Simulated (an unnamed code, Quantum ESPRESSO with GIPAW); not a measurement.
# How far relaxation moves the shieldings of TlF

Shieldings are sensitive to bond lengths. How much do they change when the atoms of TlF are relaxed?

The geometry is computed with Quantum ESPRESSO with GIPAW 8.0dev (patched build); DFT, PBEsol, plane-wave PAW (pslibrary 1.0.0 recipes), relaxation.

### Step 1. Set-up

Symmetry: Pbcm, No. 57, orthorhombic system. Conventional cell: a = 6.096 Å, b = 5.489 Å, c = 5.183 Å, α = 90.00°, β = 90.00°, γ = 90.00°. Nearest to Tl lie 2 F at 2.43 to 2.55 Å. Nearest to F lie 2 Tl at 2.43 to 2.55 Å. Farther neighbours and most contacts between anions are not listed.

### Step 2. A first single point

This run solves the electrons self-consistently at fixed geometry.

Input file input.yaml:

```yaml
crystal:
  lattice:
    - [6.09556, 0.0, 0.0]
    - [0.0, 5.4886, 0.0]
    - [0.0, 0.0, 5.183]
  atoms:
    - { symbol: Tl, position: [0.745, 0.5096, 0.25] }
    - { symbol: Tl, position: [0.255, 0.4904, 0.75] }
    - { symbol: Tl, position: [0.745, 0.9904, 0.75] }
    - { symbol: Tl, position: [0.255, 0.0096, 0.25] }
    - { symbol: F, position: [0.1407, 0.5628, 0.25] }
    - { symbol: F, position: [0.8593, 0.4372, 0.75] }
    - { symbol: F, position: [0.1407, 0.9372, 0.75] }
    - { symbol: F, position: [0.8593, 0.0628, 0.25] }
kpoints:
  mp_grid: { grid: [3, 3, 4] }
scf:
  occupations: { method: fermi_dirac, width: 0.02 }
hamiltonian:
  xc: pbesol
output:
  forces: true
  stress: true
  efg: {}
```

On the command line:

```
$ dft run input.yaml --threads 4 --pin off --max-ram 8192MiB --backend cpu --events-out ev --progress --plain --runs-dir out
```

Numbers of over 12 decimals in the logs are rounded to 6 here.

Log:

```text
Tl: output.efg is read without spin–orbit coupling, which moves field gradients at and beside such atoms by some per cent and up to a factor of two; PAW files take it under magnetization.noncollinear and magnetization.spin_orbit
Engine: dft, aarch64-unknown-linux-gnu
Pseudopotentials: kind: paw
Pseudopotential: Tl, paw, valence charge 13, recommended cutoff 420 eV (normal), Tl.paw
Pseudopotential: F, paw, valence charge 7, recommended cutoff 420 eV (normal), F.paw
Functional definition: PBEsol
  exchange = pbesol_x
  correlation = pbesol_c
Crystal: 8 atoms, lattice volume = 173.403 Å³
Basis set: ecut = 420 eV, 3395 PW (Γ), exchange–correlation on 90×80×72 points (8 copies of the dense FFT grid, shifted against one another)
Bands: 48, of which v1, the nominal top of the filled ones, is band 40 counted from 1 (39 counted from 0)
Symmetry: 8 space group operations
Space group: Pbcm (ITA 57), of the structure as read, at distance tolerance 5.6e-5 Å
k-points: 12 of 36
Non-local potential: Tl, projectors of the file, l = 0: 2, l = 1: 2, l = 2: 2, l = 3: 1
Non-local potential: F, projectors of the file, l = 0: 2, l = 1: 2, l = 2: 1
PAW form: soft (Blöchl's): semilocal exchange-correlation on the pseudo side does not see the compensation charge
PAW frozen core: Tl, regenerated for the run's functional, and the local potential with it (the file was generated under x = pbe(κ = 0.804, μ = 0.219515), c = pbe(β = 0.066725))
PAW frozen core: F, regenerated for the run's functional, and the local potential with it (the file was generated under x = pbe(κ = 0.804, μ = 0.219515), c = pbe(β = 0.066725))
PAW one-centre angular grid: Tl, 590 points (default); XC on 64 Gauss nodes
PAW one-centre angular grid: F, 110 points (default); XC on 64 Gauss nodes
Initial density: superposition of atomic densities (neutral atoms: chi_scale 0, normalization atom), corrected by the library's trained network
Initial wavefunctions: pseudopotential atomic-orbital guess
Functional: x = pbesol(κ = 0.804, μ = 0.123457), c = pbesol(β = 0.046)
SCF iter   1: F=—  HF=-48386.572755 eV  |F-HF|=—  |Δ(HF+E_count)|=         —  Δρ=1.27e-2  dr2=2.03e-1  ethr=1.77e-3  ⟨swp⟩=6.3  Hψ=2033  notcnv=0
preconditioner: auto → Resta (q_TF=auto, 2.398 Å⁻¹)  ε∞=4.8  [insulator: Δε(μ)=3.143 eV  Ē_g=12.978 eV  σ=0.020 eV  W_gap=1.00  n_scr=38 (ndim 8)  ℏωp=25.2 eV  f_vac=0.017  D(μ)=0.00/eV (n_scr^D=0)  ε∞_Penn≈4.8]
SCF iter   2: F=—  HF=-48386.530464 eV  |F-HF|=—  |Δ(HF+E_count)|=   4.23e-2  Δρ=4.21e-3  dr2=1.76e-2  ethr=2.54e-4  ⟨swp⟩=2.1  Hψ=1213  notcnv=0  defer=36
SCF iter   3: F=—  HF=-48386.526875 eV  |F-HF|=—  |Δ(HF+E_count)|=   3.59e-3  Δρ=9.57e-4  dr2=1.73e-3  ethr=2.20e-5  ⟨swp⟩=2.1  Hψ=1075  notcnv=0  defer=24
automatic band count: iteration 3 solves 47 bands in place of 48: the levels show a gap, and the empty bands left out lie too high to hold charge; the band table lists the bands solved (type scf.n_extra_bands for more)
SCF iter   4: F=—  HF=-48386.527047 eV  |F-HF|=—  |Δ(HF+E_count)|=   1.72e-4  Δρ=2.44e-4  dr2=1.03e-4  ethr=2.16e-6  ⟨swp⟩=2.2  Hψ=926  notcnv=0  defer=24
SCF iter   5: F=—  HF=-48386.527125 eV  |F-HF|=—  |Δ(HF+E_count)|=   7.82e-5  Δρ=4.74e-5  dr2=3.95e-6  ethr=1.28e-7  ⟨swp⟩=2.0  Hψ=732  notcnv=0  defer=24
SCF iter   6: F=—  HF=-48386.527121 eV  |F-HF|=—  |Δ(HF+E_count)|=   3.67e-6  Δρ=1.21e-5  dr2=3.95e-7  ethr=4.93e-9  ⟨swp⟩=2.0  Hψ=964  notcnv=0  defer=24
SCF iter   7: F=-48386.527122 eV  HF=-48386.527122 eV  |F-HF|=9.67e-9  |Δ(HF+E_count)|=   3.46e-7  Δρ=2.70e-6  dr2=1.71e-8  ethr=1.25e-10  ⟨swp⟩=4.0  Hψ=1996  notcnv=0
SCF 1 converged in 7 iterations: F = -48386.527122 eV  dr2 = 1.71e-8
[...]
SCF converged after 7 iterations
Free energy (F): -48386.527122 eV
Harris-Foulkes:  -48386.527122 eV  (|F-HF|=9.67e-9)
Internal energy: -48386.527122 eV  (E = F + TS)
E sigma→0 (E₀):  -48386.527122 eV
Fermi energy:    6.324645 eV
--- Per-component energies (eV) ---
  E_band       = -211.238702
  E_kinetic    = 2150.251359
  E_local      = -6490.057435  (includes V_loc(G=0)·N_el)
  E_nonlocal   = 1575.113101
  E_hartree    = 2437.044819
  E_xc         = -1229.154252
  E_vxc        = -972.596348  (∫ρ·V_xc dr)
  E_paw        = -40838.253714  (= ΣΔE_a)
  E_vpaw       = -1348.045568  (= ΣTr[D̂ρ^β])
  E_aug_tail   = 0.008183  (compensation charges beyond the density's cutoff)
  E_ewald      = -5991.802013
  E_core_change = 0.322831  (= ΣΔE_core)
  E_smearing   = -0.000000  (= −TS)
  E_closure    = 0.000000  (closes the sum)
  Σ components = -48386.527122   (vs F -48386.527122, Δ=0.00e0)
--- Forces (eV/Å), atoms counted from 1 ---
  atom   1  Tl     0.06358621    -0.05243238     0.00000000
  atom   2  Tl    -0.06358621     0.05243238     0.00000000
  atom   3  Tl     0.06358621     0.05243238     0.00000000
  atom   4  Tl    -0.06358621    -0.05243238     0.00000000
  atom   5  F      0.04905674     0.03090104     0.00000000
  atom   6  F     -0.04905674    -0.03090104     0.00000000
  atom   7  F      0.04905674    -0.03090104     0.00000000
  atom   8  F     -0.04905674     0.03090104     0.00000000
  max |Σ_I F_I| component: 1.39e-17 eV/Å
--- Stress (GPa, compression-positive) ---
       -0.457842       0.000000       0.000000
        0.000000      -0.945180       0.000000
        0.000000       0.000000      -1.220416
  P = ⅓ Tr σ = -0.8745 GPa (-8.745 kbar)
--- PAW observables at the nuclei: V_zz in 10²¹ V/m², potentials from the cell's mean, atoms counted from 1 ---
  atom   1  Tl V_zz =   -13.932461   η = 0.0129   by run symmetry: allowed
            electrostatic potential = -17131.101848 V   contact ρ = none
  atom   2  Tl V_zz =   -13.932461   η = 0.0129   by run symmetry: allowed
            electrostatic potential = -17131.101848 V   contact ρ = none
  atom   3  Tl V_zz =   -13.932461   η = 0.0129   by run symmetry: allowed
            electrostatic potential = -17131.101848 V   contact ρ = none
  atom   4  Tl V_zz =   -13.932461   η = 0.0129   by run symmetry: allowed
            electrostatic potential = -17131.101848 V   contact ρ = none
  atom   5  F  V_zz =    +1.671810   η = 0.3722   by run symmetry: allowed
            electrostatic potential = -740.507831 V   contact ρ = none
  atom   6  F  V_zz =    +1.671810   η = 0.3722   by run symmetry: allowed
            electrostatic potential = -740.507831 V   contact ρ = none
  atom   7  F  V_zz =    +1.671810   η = 0.3722   by run symmetry: allowed
            electrostatic potential = -740.507831 V   contact ρ = none
  atom   8  F  V_zz =    +1.671810   η = 0.3722   by run symmetry: allowed
            electrostatic potential = -740.507831 V   contact ρ = none
```

It took 2.9 s on 4 threads of Arm Neoverse V1, shared host; peak memory 0.56 GiB; 7.6 s of CPU time.

The column dr2 measures how far the density is from self-consistency, as an energy; F and HF (Harris–Foulkes) agree once it is small.

| Quantity | Value |
| --- | --- |
| free energy | -48386.5271 eV |
| Fermi energy | 6.325 eV |
| gap by band count | 3.235 eV |
| electrons | 80 |
| symmetry operations | 8 |
| pressure | -0.8745 GPa |

The run ends at a pressure of -0.87 GPa, with forces up to 0.082 eV/Å.

[end of part 1 of 2]

[Banner, clock, file and message-heading lines were taken out of the pw.x and gipaw.x logs.]

[Logs are printed without paths, hosts, clocks, repeated set-up lines and the standing remarks that a program may print on its own settings, such as how far it seeks lower states.]

[Hosts, paths, dates, database ids (printed as entryN), source tags and the programs' standing remarks are cut or masked in the printed files.]
